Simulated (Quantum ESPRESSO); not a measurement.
# How volume moves the moments of RbMnF3

How does volume change the magnetic state of RbMnF3?

Calculated with Quantum ESPRESSO 7.5; PBE with U = 4 eV on Mn d (ortho-atomic projectors); plane waves with GBRV 1.5 PBE potentials, no spin-orbit coupling.

Report form: the programs' logs are mostly left out.

### Step 1. Set-up

It takes space group Pm-3m (No. 221, cubic). Conventional cell: a = 4.232 Å, b = 4.232 Å, c = 4.232 Å, α = 90.00°, β = 90.00°, γ = 90.00°. Rb has 12 F at 2.99 Å nearest. Nearest to Mn lie 6 F at 2.12 Å. F has 2 Mn at 2.12 Å and 4 Rb at 2.99 Å nearest. Farther neighbours and most contacts between anions are not listed.

As a file:

```cif
data_structure
_symmetry_space_group_name_H-M 'Pm-3m'
_symmetry_Int_Tables_number 221
_cell_length_a 4.2325
_cell_length_b 4.2325
_cell_length_c 4.2325
_cell_angle_alpha 90.000
_cell_angle_beta 90.000
_cell_angle_gamma 90.000
_cell_volume 75.82
loop_
_atom_site_label
_atom_site_type_symbol
_atom_site_symmetry_multiplicity
_atom_site_Wyckoff_symbol
_atom_site_fract_x
_atom_site_fract_y
_atom_site_fract_z
_atom_site_occupancy
Rb1 Rb 1 a 0.00000 0.00000 0.00000 1
Mn1 Mn 1 b 0.50000 0.50000 0.50000 1
F1 F 3 c 0.50000 0.00000 0.50000 1
```

The cell comes from Materials Project 2023-11-01, a database of computed structures, and need not be the stable phase.

### Step 2. Volume 0.92, ferro +

All lengths scale alike; the factor is that of the volume. Atoms keep their fractional places. Seeded atoms are those given a starting moment.

Input file pw.in:

```
&CONTROL
  calculation = 'scf'
  prefix = 'pwscf'
  outdir = './tmp'
  pseudo_dir = './pseudo'
  disk_io = 'nowf'
  tprnfor = .true.
  tstress = .true.
/
&SYSTEM
  ibrav = 0
  celldm(1) = 8
  nat = 5
  ntyp = 3
  ecutwfc = 40
  ecutrho = 280
  nbnd = 34
  occupations = 'smearing'
  smearing = 'fd'
  degauss = 0.00367493
  nspin = 2
  starting_magnetization(1) = 0
  starting_magnetization(2) = 0.3
  starting_magnetization(3) = 0
/
&ELECTRONS
  conv_thr = 1d-08
  electron_maxstep = 150
  mixing_beta = 0.3
/
ATOMIC_SPECIES
Rb     85.4678 rb_pbe_v1.uspp.F.UPF
Mn     54.9380 mn_pbe_v1.5.uspp.F.UPF
F      18.9984 f_pbe_v1.4.uspp.F.UPF
CELL_PARAMETERS alat
   0.9723715954306    0.0000000000000    0.0000000000000
   0.0000000000000    0.9723715954306    0.0000000000000
   0.0000000000000    0.0000000000000    0.9723715954306
ATOMIC_POSITIONS crystal
Rb      0.0000000000    0.0000000000    0.0000000000
Mn      0.5000000000    0.5000000000    0.5000000000
F       0.5000000000    0.0000000000    0.5000000000
F       0.5000000000    0.5000000000    0.0000000000
F       0.0000000000    0.5000000000    0.5000000000
K_POINTS automatic
6 6 6 0 0 0
HUBBARD {ortho-atomic}
U Mn-3d 4.0000
```

Run with:

```console
> OMP_NUM_THREADS=1 mpirun -n 2 pw.x -nk 2 -in pw.in > pw.out
```

Elapsed: 15 s, on 2 MPI ranks of AMD EPYC 9R45, shared host; peak memory 0.29 GiB.

Spin moment in the atom's sphere by atom:

| atom | spin moment in the atom's sphere (μB) |
| --- | --- |
| Rb1 | 0.00 |
| Mn2 | 4.18 |
| F3 | 0.06 |
| F4 | 0.06 |
| F5 | 0.06 |

Read from the output:

| Property | Result |
| --- | --- |
| smearing term TS | 6.57e-12 eV |
| pressure | 12.00 GPa |
| magnetization | 5 μB |
| absolute magnetization | 5.007 μB |
| final state | ferromagnetic |

### Step 3. Volume 0.92, antiferro q=(0,0,1/2) +-

The wavevector q is in fractions of the reciprocal vectors of the crystal's primitive cell, as the cells of these inputs are built from it; moments change sign between cells as cos(2π q·R).

Input file pw.in:

```
&CONTROL
  calculation = 'scf'
  prefix = 'pwscf'
  outdir = './tmp'
  pseudo_dir = './pseudo'
  disk_io = 'nowf'
  tprnfor = .true.
  tstress = .true.
/
&SYSTEM
  ibrav = 0
  celldm(1) = 8
  nat = 10
  ntyp = 4
  ecutwfc = 40
  ecutrho = 280
  nbnd = 59
  occupations = 'smearing'
  smearing = 'fd'
  degauss = 0.00367493
  nspin = 2
  starting_magnetization(1) = 0
  starting_magnetization(2) = 0.3
  starting_magnetization(3) = -0.3
  starting_magnetization(4) = 0
/
&ELECTRONS
  conv_thr = 2d-08
  electron_maxstep = 150
  mixing_beta = 0.3
/
ATOMIC_SPECIES
Rb     85.4678 rb_pbe_v1.uspp.F.UPF
Mn1    54.9380 mn_pbe_v1.5.uspp.F.UPF
Mn2    54.9380 mn_pbe_v1.5.uspp.F.UPF
F      18.9984 f_pbe_v1.4.uspp.F.UPF
CELL_PARAMETERS alat
   0.9723715954306    0.0000000000000    0.0000000000000
   0.0000000000000    0.9723715954306    0.0000000000000
   0.0000000000000    0.0000000000000    1.9447431908588
ATOMIC_POSITIONS crystal
Rb      0.0000000000    0.0000000000    0.0000000000
Rb      0.0000000000    0.0000000000    0.5000000000
Mn1     0.5000000000    0.5000000000    0.2500000000
Mn2     0.5000000000    0.5000000000    0.7500000000
F       0.5000000000    0.0000000000    0.2500000000
F       0.5000000000    0.0000000000    0.7500000000
F       0.5000000000    0.5000000000    0.0000000000
F       0.5000000000    0.5000000000    0.5000000000
F       0.0000000000    0.5000000000    0.2500000000
F       0.0000000000    0.5000000000    0.7500000000
K_POINTS automatic
6 6 3 0 0 0
HUBBARD {ortho-atomic}
U Mn1-3d 4.0000
U Mn2-3d 4.0000
```

Elapsed: 67 s, on 2 MPI ranks; peak memory 0.67 GiB.

Spin moment in the atom's sphere by atom:

| atom | spin moment in the atom's sphere (μB) |
| --- | --- |
| Rb1 | 0.00 |
| Rb2 | 0.00 |
| Mn3 | 4.18 |
| Mn4 | -4.18 |
| F5 | 0.06 |
| F6 | -0.06 |
| F7 | 0.00 |
| F8 | 0.00 |
| F9 | 0.06 |
| F10 | -0.06 |

Numbers from this step:

| Property | Result |
| --- | --- |
| smearing term TS | 9.76e-12 eV |
| pressure | 11.87 GPa |
| magnetization | 0 μB |
| absolute magnetization | 9.879 μB |
| final state | antiferromagnetic |

### Step 4. Volume 0.92, no spin polarisation

Input file pw.in:

```
&CONTROL
  calculation = 'scf'
  prefix = 'pwscf'
  outdir = './tmp'
  pseudo_dir = './pseudo'
  disk_io = 'nowf'
  tprnfor = .true.
  tstress = .true.
/
&SYSTEM
  ibrav = 0
  celldm(1) = 8
  nat = 5
  ntyp = 3
  ecutwfc = 40
  ecutrho = 280
  nbnd = 32
  occupations = 'smearing'
  smearing = 'fd'
  degauss = 0.00367493
/
&ELECTRONS
  conv_thr = 1d-08
  electron_maxstep = 150
  mixing_beta = 0.3
/
ATOMIC_SPECIES
Rb     85.4678 rb_pbe_v1.uspp.F.UPF
Mn     54.9380 mn_pbe_v1.5.uspp.F.UPF
F      18.9984 f_pbe_v1.4.uspp.F.UPF
CELL_PARAMETERS alat
   0.9723715954306    0.0000000000000    0.0000000000000
   0.0000000000000    0.9723715954306    0.0000000000000
   0.0000000000000    0.0000000000000    0.9723715954306
ATOMIC_POSITIONS crystal
Rb      0.0000000000    0.0000000000    0.0000000000
Mn      0.5000000000    0.5000000000    0.5000000000
F       0.5000000000    0.0000000000    0.5000000000
F       0.5000000000    0.5000000000    0.0000000000
F       0.0000000000    0.5000000000    0.5000000000
K_POINTS automatic
6 6 6 0 0 0
HUBBARD {ortho-atomic}
U Mn-3d 4.0000
```

Wall time 8.7 s (2 MPI ranks); peak memory 0.21 GiB; 17 s of CPU time.

Numbers from this step:

- smearing term TS: 0.05285 eV
- pressure: -0.4992 GPa
- final state: non-magnetic (no spin polarisation)

### Step 5. Volume 1.08, ferro +

Changes to pw.in since step 4:

```diff
@@ -16,3 +16,3 @@
   ecutrho = 280
-  nbnd = 32
+  nbnd = 34
   occupations = 'smearing'
@@ -20,2 +20,6 @@
   degauss = 0.00367493
+  nspin = 2
+  starting_magnetization(1) = 0
+  starting_magnetization(2) = 0.3
+  starting_magnetization(3) = 0
 /
@@ -31,5 +35,5 @@
 CELL_PARAMETERS alat
-   0.9723715954306    0.0000000000000    0.0000000000000
-   0.0000000000000    0.9723715954306    0.0000000000000
-   0.0000000000000    0.0000000000000    0.9723715954306
+   1.0257564108864    0.0000000000000    0.0000000000000
+   0.0000000000000    1.0257564108864    0.0000000000000
+   0.0000000000000    0.0000000000000    1.0257564108864
 ATOMIC_POSITIONS crystal
```

Run time: 18 s. Hardware: 2 MPI ranks; peak memory 0.38 GiB.

Numbers from this step:

* smearing term TS: 3.86e-14 eV
* pressure: -0.9288 GPa
* magnetization: 5 μB
* absolute magnetization: 5.007 μB
* final state: ferromagnetic
* largest moment: 4.312 μB

### Step 6. All points

The runs not shown differ from these in the moved quantity alone.

States, by row:

| volume | ferro + | antiferro q=(0,0,1/2) +- | no spin polarisation |
| --- | --- | --- | --- |
| 0.92 | ferromagnetic | antiferromagnetic | non-magnetic |
| 0.96 | ferromagnetic | antiferromagnetic | non-magnetic |
| 1 | ferromagnetic | antiferromagnetic | non-magnetic |
| 1.04 | ferromagnetic | antiferromagnetic | non-magnetic |
| 1.08 | ferromagnetic | antiferromagnetic | non-magnetic |

The largest site moment by volume:

| volume (factor) | ferro + (μB) | antiferro q=(0,0,1/2) +- (μB) |
| --- | --- | --- |
| 0.9200 | 4.18 | 4.18 |
| 0.9600 | 4.22 | 4.21 |
| 1.0000 | 4.25 | 4.25 |
| 1.0400 | 4.28 | 4.28 |
| 1.0800 | 4.31 | 4.31 |

The energy less that of the parallel start by volume; values in meV a seeded atom:

| volume (factor) | antiferro q=(0,0,1/2) +- | no spin polarisation |
| --- | --- | --- |
| 0.9200 | -14.9 | 4438 |
| 0.9600 | -11.9 | 4658 |
| 1.0000 | -9.57 | 4854 |
| 1.0400 | -7.66 | 5025 |
| 1.0800 | -6.12 | 5176 |

Energy over the lowest against volume; values in meV an atom:

| volume (factor) | ferro + | antiferro q=(0,0,1/2) +- | no spin polarisation |
| --- | --- | --- | --- |
| 0.9200 | 77.2 | 74.2 | 965 |
| 0.9600 | 38.7 | 36.3 | 970 |
| 1.0000 | 15.0 | 13.1 | 986 |
| 1.0400 | 3.25 | 1.72 | 1008 |
| 1.0800 | 1.22 | 0 | 1037 |

### Step 7. Outcome

* moment, parallel start: 4.18 to 4.31 μB
* states met from these starts: antiferromagnetic and ferromagnetic

The moment of the parallel start goes from 4.18 μB at 0.92 to 4.31 μB at 1.08. The net moment of the cell goes from 5 to 5 μB. The radius of the spheres follows the nearest distance, so part of the change of the site moments is the spheres'. The largest moment of the start antiferro q=(0,0,1/2) +- lies between 4.18 and 4.31 μB. The start antiferro q=(0,0,1/2) +- lies under the parallel one at every finished point, by 6.12 to 14.9 meV a seeded atom.

[Logs and program files are shortened in this print: banners, set-up blocks, solver, clock and traceback lines can be left out without a mark of their own.]

[Logs are printed without paths, hosts, clocks, repeated set-up lines and the standing remarks that a program may print on its own settings, such as how far it seeks lower states.]

[Hosts, paths, dates, database ids (printed as entryN), source tags and the programs' standing remarks are cut or masked in the printed files.]

[Where a cell is said to come from a database of computed structures, the database is the Materials Project.]
